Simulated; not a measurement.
# Charge state 0 of Si_S in MgS (Fm-3m), part 2 of 2

Wanted: the geometry of Si_S at charge 0 in MgS (Fm-3m), and the states that it brings. We take a cell of 54 host atoms with 1 S taken out and 1 Si put in.

Plane-wave PAW DFT, PBEsol; relaxation and single points of a defect supercell.

So far: The starting structure; Relaxing the atoms, PBEsol.

In doubt: warnings of the run leave room for a lower electronic state (step 2), so energies may not be the lowest and differences between runs may mislead.

## 2. Relaxing the atoms, PBEsol (continued)

Level of this step: plane-wave PAW DFT, PBEsol; relaxation of all atoms of a defect supercell.

Step by step (22 of 24):

```
step  energy less that of the first step (eV)  largest force component (eV/Å)
   1                                   0.0000                          0.8006
   2                                  -0.4941                          0.2479
   3                                  -0.5763                          0.1177
   4                                  -0.5960                          0.1168
   5                                  -0.6071                          0.0411
   6                                  -0.6088                          0.0212
   8                                  -0.6145                          0.0561
   9                                  -0.6220                          0.0959
  10                                  -0.6245                          0.0970
  11                                  -0.6172                          0.1623
  12                                  -0.6403                          0.0222
  13                                  -0.6432                          0.0281
  14                                  -0.6456                          0.0312
  15                                  -0.6471                          0.0248
  16                                  -0.6481                          0.0268
  17                                  -0.6490                          0.0318
  19                                  -0.6616                          0.1317
  20                                  -0.6821                          0.1712
  21                                  -0.7187                          0.2015
  22                                  -0.7571                          0.0558
  23                                  -0.7377                          0.1182
  24                                  -0.7654                          0.0168
```

Relaxation steps 11, 23 were tried and not accepted.

The atoms that moved most (Å, from the sites as typed, ahead of the random displacement, the mean shift of all atoms taken out):

```
atom      dx      dy      dz  length
 S16  -0.522   0.522   0.000   0.739
Si28   0.298  -0.298   0.000   0.422
Mg33  -0.298  -0.200   0.012   0.359
Mg35   0.200   0.298  -0.009   0.359
Mg47   0.149  -0.092   0.012   0.175
Mg45   0.089  -0.148  -0.009   0.173
 S12   0.092   0.091  -0.100   0.164
 S32  -0.091  -0.091   0.098   0.162
```

The largest force component ends at 0.0168 eV/Å, within the tolerance of 0.02 eV/Å. The energy fell by 0.77 eV, counted from the randomly displaced start.

Neighbours of Si28 at the end:

```
atom  distance (Å)
 S16         2.504
Mg33         2.563
Mg35         2.563
Mg29         2.607
Mg51         2.608
Mg47         2.802
Mg45         2.803
 S34         3.596
 S10         3.597
 S32         3.614
 S12         3.617
```

## 3. Single point on the relaxed structure

The relaxed structure is kept and the sampling changed to a 2×2×2 shifted mesh. This run also reports how far each state near the gap is spread.

The sampling is now a 2×2×2 shifted mesh.

Contents of q0.point/input.yaml:

```yaml
crystal:
  checkpoint: "../q0.relax.run"
  host: checkpoint
basis:
  ecutwfc: 420
  xc_grid: 2
hamiltonian:
  xc: pbesol
kpoints:
  mp_grid: { grid: [2, 2, 2], shift: [0.5, 0.5, 0.5] }
scf:
  occupations: { method: fermi_dirac, width: 0.01 }
  max_iter: 80
output:
  forces: true
  eigenvalues: true
  charged_corrections:
    epsilon: 5.53
    static_epsilon: 14.81
    defect_position: [0.5, 0.5, 0.5]
  eigenstates: { localisation: true }
  populations: true
  band_densities: [{ bands: [v1, v1] }, { bands: [c1, c1] }]
  write_density: true
  write_potential: true
  volumetric_format: npy
checkpoint:
  read: "../q0.relax.run"
  write: "../q0.point.run"
  compress: false
  write_wavefunctions: false
  write_every: 100000
```

Launch:

```
$ dft run input.yaml --threads 4 --pin off --max-ram 7536MiB --backend cpu --events-out ev --progress --plain --runs-dir out
```

Numbers of over 12 decimals in the logs are rounded to 6 here.

Output:

```text
[...]
crystal.checkpoint: the structure is that of <dir>, a `relax` run, at its step 24: its result, under pbesol at a charge of 0 e; 54 atoms read, 0 with a starting moment; crystal.structure_sha256 for this input is
[...]
Crystal: 54 atoms, lattice volume = 939.229 Å³
Basis set: ecut = 420 eV, 18197 PW (Γ), exchange–correlation on 150×150×150 points (8 copies of the dense FFT grid, shifted against one another)
Bands: 269, of which v1, the nominal top of the filled ones, is band 215 counted from 1 (214 counted from 0)
Symmetry: 1 space group operations
[...]
k-points: 4 of 8 (time reversal used)
[...]
Stability of the state it starts from, as read at its close in the unpolarized treatment: not read negative (Ritz values of 1 − χ₀K, real part plus size of imaginary part, from 1.1 to 1.7, by its mixing steps under no symmetry)
[...]
iter 1 solved again at ethr=2.13e-5 eV; its pass at ethr=3.10e-3 eV (dr2=9.15e-2 eV) is discarded
[...]
SCF iter   6: F=-75328.246615 eV  HF=-75328.246615 eV  |F-HF|=1.89e-8  |Δ(HF+E_count)|=   3.83e-7  Δρ=2.80e-6  dr2=7.23e-8  ethr=2.33e-11  ⟨swp⟩=16.5  Hψ=8655  notcnv=0
SCF 1 converged in 6 iterations: F = -75328.246615 eV  dr2 = 7.23e-8
  Residual-converged pass: ⟨swp⟩=1.0  Hψ=1092  notcnv=0  max |occ|·‖R‖ = 7.0e-9 eV (tolerance 1.0e-8 eV)  dr2=7.23e-8  dr2_onsite=6.94e-9  max |Δocc| = 8.0e-26
[...]
SCF converged after 6 iterations
Free energy (F): -75328.246615 eV
[...]
Internal energy: -75328.246615 eV  (E = F + TS)
E sigma→0 (E₀):  -75328.246615 eV
Fermi energy:    8.263352 eV
[...]
--- Forces (eV/Å), atoms counted from 1 ---
  atom   1  Mg     0.00041580    -0.00133498     0.00137510
  atom   2  S     -0.01087316    -0.00550829     0.05654969
  [... 13 atoms left out ...]
  atom  16  S      0.08994869    -0.09248068    -0.00475103
  [... 7 atoms left out ...]
  atom  24  S      0.01619345    -0.03218999    -0.04168392
  [... 3 atoms left out ...]
  atom  28  Si    -0.07040339     0.07241571     0.00077386
  atom  29  Mg    -0.00334502     0.02262898    -0.02548147
  [... 3 atoms left out ...]
  atom  33  Mg    -0.01261736    -0.02542752    -0.00528946
  [... 1 atom left out ...]
  atom  35  Mg     0.02586263     0.01197428    -0.00343226
  [... 4 atoms left out ...]
  atom  40  S     -0.00506721     0.00721531     0.00209796
  [... 4 atoms left out ...]
  atom  45  Mg     0.02015732     0.01866667     0.00910894
  [... 1 atom left out ...]
  atom  47  Mg    -0.01807682    -0.01406094    -0.02117530
  [... 3 atoms left out ...]
  atom  51  Mg    -0.01206971    -0.00931443     0.01983998
  [... 3 atoms left out ...]
  max |Σ_I F_I| component: 1.98e-5 eV/Å
--- Band table (eV) ---
[...]
[... further k-points left out ...]
--- Löwdin populations: 54 sites ---
  site symbol       q [e]
     0     Mg      8.5603
     1      S      7.2737
  [... 13 atoms left out ...]
    15      S      6.9439
  [... 7 atoms left out ...]
    23      S      7.2740
  [... 3 atoms left out ...]
    27     Si      5.6174
    28     Mg      8.5777
  [... 3 atoms left out ...]
    32     Mg      8.5478
  [... 1 atom left out ...]
    34     Mg      8.5479
  [... 4 atoms left out ...]
    39      S      7.2581
  [... 4 atoms left out ...]
    44     Mg      8.5662
  [... 1 atom left out ...]
    46     Mg      8.5663
  [... 3 atoms left out ...]
    50     Mg      8.5777
  [... 3 atoms left out ...]
  spilling = 0.009908 (of n_electrons = 430.000000)
--- Band densities, each state counted as filled ---
  window                                       electrons  max residual (eV)  cut levels
  bands: [v1, v1]                               2.000000             3.1e-9           0
  bands: [c1, c1]                               2.000000             4.6e-4           0
```

It took 85 s on 4 threads of Arm Neoverse V2, shared host; peak memory 4.4 GiB; 5.1 min of CPU time.

Under PBEsol at a 2×2×2 shifted mesh the largest force component on this structure is 0.11 eV/Å, so it isn't at rest in these settings.

From eigenstates.tsv, first k-point; energies on the run's zero. The participation number counts the atoms that a state is spread over, of 54; bands count from 0.

```
spin  band  energy (eV)  occupation  participation  largest share on  share
both   209        6.065        2.00           24.2               S54   0.07
both   210        6.093        2.00           29.0               S16   0.07
both   211        6.252        2.00           28.6                S6   0.06
both   212        6.323        2.00           29.0                S6   0.05
both   213        7.581        2.00            5.4              Si28   0.40
both   214        7.925        2.00            4.9              Si28   0.42
both   215        9.159        0.00            6.2              Si28   0.34
both   216        9.974        0.00           36.5               Mg3   0.07
both   217       10.071        0.00           39.4              Mg47   0.05
both   218       10.102        0.00           35.6               Mg9   0.06
both   219       10.255        0.00           39.7               Mg5   0.07
```

Under PBEsol at the first k-point of a 2×2×2 shifted mesh, the highest filled state is spread over 5 of 54 atoms, and the lowest empty one, 1.23 eV above it, is spread over 6 of 54 atoms.

Valence electrons by atom (Löwdin), nearest atoms first, with the excess over far atoms of the same element, which can also hold differences between inequivalent host sites (the log counts sites from 0):

```
atom  distance from the centre (Å)  electrons  excess
Si28                          0.42      5.617       -
Mg47                          2.50      8.566   0.003
Mg45                          2.51      8.566   0.003
Mg51                          2.58      8.578   0.014
Mg29                          2.58      8.578   0.014
Mg35                          2.80      8.548  -0.015
Mg33                          2.81      8.548  -0.015
 S16                          2.92      6.944  -0.337
```

Smooth density of the highest filled band in the ac plane at fractional y = 0.500, through the centre, with atoms of S and Si within 0.45 Å of it.

Ten steps, logarithmic in the rise over the least value, from '_' (0.00 Å⁻³) to '@' (0.18 Å⁻³), each cell a mean:
```
::--==--::..________________....____________________________..
::==++++==..______________..::::::..________________________..
..::==++==......__________....::::::__________________________
____..::..::====::________......__..__________________________
______..--==++++--..______..::::::..__________________________
______..::--====::____________..::....________________________
__________........::::::::::..________________________________
______________..--==++++++==--::....__________________________
______....____::==**######**++==----::..______________________
::......::::..::==**%%@@@@%%**++++====::..__..::....::::......
----==::--====..--**%%@@@@@@##++****++==--..::==--..--==--::::
--==++++--==++==::==**%%@@@@##++**####**==::::==++----++==--::
::--++**++::++++--::==**%%%%##++++######++==::::====::====--::
..::--====::--==--..::==******++++**####**++--..::----..::::::
......::::..__..::..__::--==++====++****++==--..__......____..
________________________..::--------======--::..______________
____________________________......::::::::........____________
____________________________..______________::------..________
__________..______________..::::....________::==++==::________
____________________________....::::..______..--==::__....____
__________________________............________......--==--::__
____________________________::::::..______________..--++==--..
....________________________....::....______________::------::
..::::....________________________..__________________........
```
Columns run along a (11.0 Å), rows up along c (11.0 Å). Atoms in or near the plane, at fractional coordinates: S at (0.16, 0.17), S at (0.16, 0.49), S at (0.16, 0.85), S at (0.50, 0.15), Si at (0.46, 0.50), S at (0.50, 0.85), S at (0.83, 0.17), S at (0.83, 0.50), S at (0.84, 0.83).

Smooth density of the lowest empty band in the ac plane at fractional y = 0.500, through the centre, with atoms of S and Si within 0.45 Å of it.

Ten steps, logarithmic in the rise over the least value, from '_' (0.000 Å⁻³) to '@' (0.077 Å⁻³), each cell a mean:
```
::::--::..________________________________________________....
::--==++--::________________________________________________..
..::==++==::::..______________________________________________
__..::::....----..____________________________________________
________..======::____________________________________________
________..------......::....__________________________________
__________........::--==--::..________________________________
______________..--==++++++==::____....________________________
______________::==++**####**--..::--::..____....______________
......__....__..==**##%%%%##==--==++++==::__::----............
::::--::..::::..--++##%%%%##++**######**==::..==++--::----::::
::--====::::--::::==**##%%##++##@@@@%%##**==..--++--::++==--::
::::--==--..----..::==**##**++##@@@@@@%%##++--..--==::==++==--
::::..::::::----....--==++++--==##@@@@%%##**==::..--::..------
......______......__..::----::::++##%%####**==::____..____....
______________________..::::..__::++******++==::______________
__________________________..____..::======--::..______________
__________________________________..::::::....::----..________
____________________________________________::==++==::________
____________________________________________::==++--__......__
____________________________________________..::--::--++==--::
..______________________________________________....--++++==--
::..________________________________________________..--====--
::....________________________________________________..::::::
```
Columns run along a (11.0 Å), rows up along c (11.0 Å). Atoms in or near the plane, at fractional coordinates: S at (0.16, 0.17), S at (0.16, 0.49), S at (0.16, 0.85), S at (0.50, 0.15), Si at (0.46, 0.50), S at (0.50, 0.85), S at (0.83, 0.17), S at (0.83, 0.50), S at (0.84, 0.83).

Electrostatic potential energy in the ac plane at fractional y = 0.500, through the centre, with atoms of S and Si within 0.45 Å of it. With pseudopotentials it is smooth inside the atoms' cores, unlike the true potential.

Ten even steps from '0' (-31 eV) to '9' (10 eV), each cell a mean:
```
9999999999999999999999999999999
9974468999998645899999987789999
9950014899998300269999961126999
9972120499999502117999961111699
9997200389999851005999985110389
9999865689999997557999999632489
9999999999999999999999999998899
9999999999999999999999999999999
9999999999999999999999999999999
9987899999997668999999976789999
9962137999985102699999841027999
9961111699997100179999950111799
9984010389999620158999984110489
9998521489999986679999998633589
9999988899999999999999999998999
9999999999999999999999999999999
9999999999999999999999999999999
9986689999999888999999976789999
9961025899998523689999841137999
9971121599998301148999950112799
9996110279999611106999984110489
9999743489999973115999998633689
9999998899999998778999999998999
9999999999999999999999999999999
```
Columns run along a (11.0 Å; values clipped at the 3rd and 97th percentile), rows up along c (11.0 Å). Atoms in or near the plane, at fractional coordinates: S at (0.16, 0.17), S at (0.16, 0.49), S at (0.16, 0.85), S at (0.50, 0.15), Si at (0.46, 0.50), S at (0.50, 0.85), S at (0.83, 0.17), S at (0.83, 0.50), S at (0.84, 0.83).

From the caveats of place-levels on the PBEsol run of this state at a 2×2×2 shifted mesh, each cut to its opening words:

- charge 0: its alignment with the host at atomic sites is doubtful: the cell is too small to show whether the defect's potential has decayed: take a larger one

## 4. Summary of results

| Item | Value |
| --- | --- |
| charge | 0 |
| total moment | none, the run has no spin polarisation |
| energy over the lowest state of this charge, uncorrected | 0.29 eV |
| energy gained in the first finished relaxation of this state as set up | 0.77 eV, from the randomly displaced start |
| largest displacement from the ideal sites | 0.74 Å |
| neighbours of Si28 | S 2.50, Mg 2.56, Mg 2.56, Mg 2.61, Mg 2.61, Mg 2.80, Mg 2.80 Å |
| move of Si28 off its site | 0.42 Å |
| highest filled state at the first k-point | spread over 5 of 54 atoms |
| lowest empty state at the first k-point | 1.23 eV above it, spread over 6 of 54 atoms |

At charge 0 the cell relaxes by 0.77 eV from its start (a figure that depends in part on that start) in its first finished relaxation; after the last one (PBEsol) atoms stand up to 0.74 Å from the ideal sites; at the first k-point the highest filled state is spread over 5 of 54 atoms and the lowest empty one lies 1.23 eV above it. place-levels (PBEsol) holds charge 0 at 2 μB (lowest) and 0 μB (0.29 eV over the lowest), and puts (0/−1) at 1.55 eV above the valence top, with a gap of 2.73 eV. Another run of this charge, with another spin or start, lies 0.29 eV lower under PBEsol at a 2×2×2 shifted mesh, so this is not the ground state. The energy fell by 0.765 eV from the randomly displaced start; against the sites as typed, S16 ends farthest off, by 0.74 Å, once the mean shift is taken out. What this leaves open: PBEsol makes the gap too small and tends to spread out bound carriers; force components of up to 0.11 eV/Å remain in a run at the final settings.

[Logs are printed without paths, hosts, clocks, repeated set-up lines and the standing remarks that a program may print on its own settings, such as how far it seeks lower states.]

[Hosts, paths, dates, database ids (printed as entryN), source tags and the programs' standing remarks are cut or masked in the printed files.]

[A defect's name tells the site on which it was built; relaxed atoms can leave that site.]

[For some hosts the program warned that the k-mesh of the response run may be too coarse for force constants and the static dielectric constant; such warnings are not shown here.]
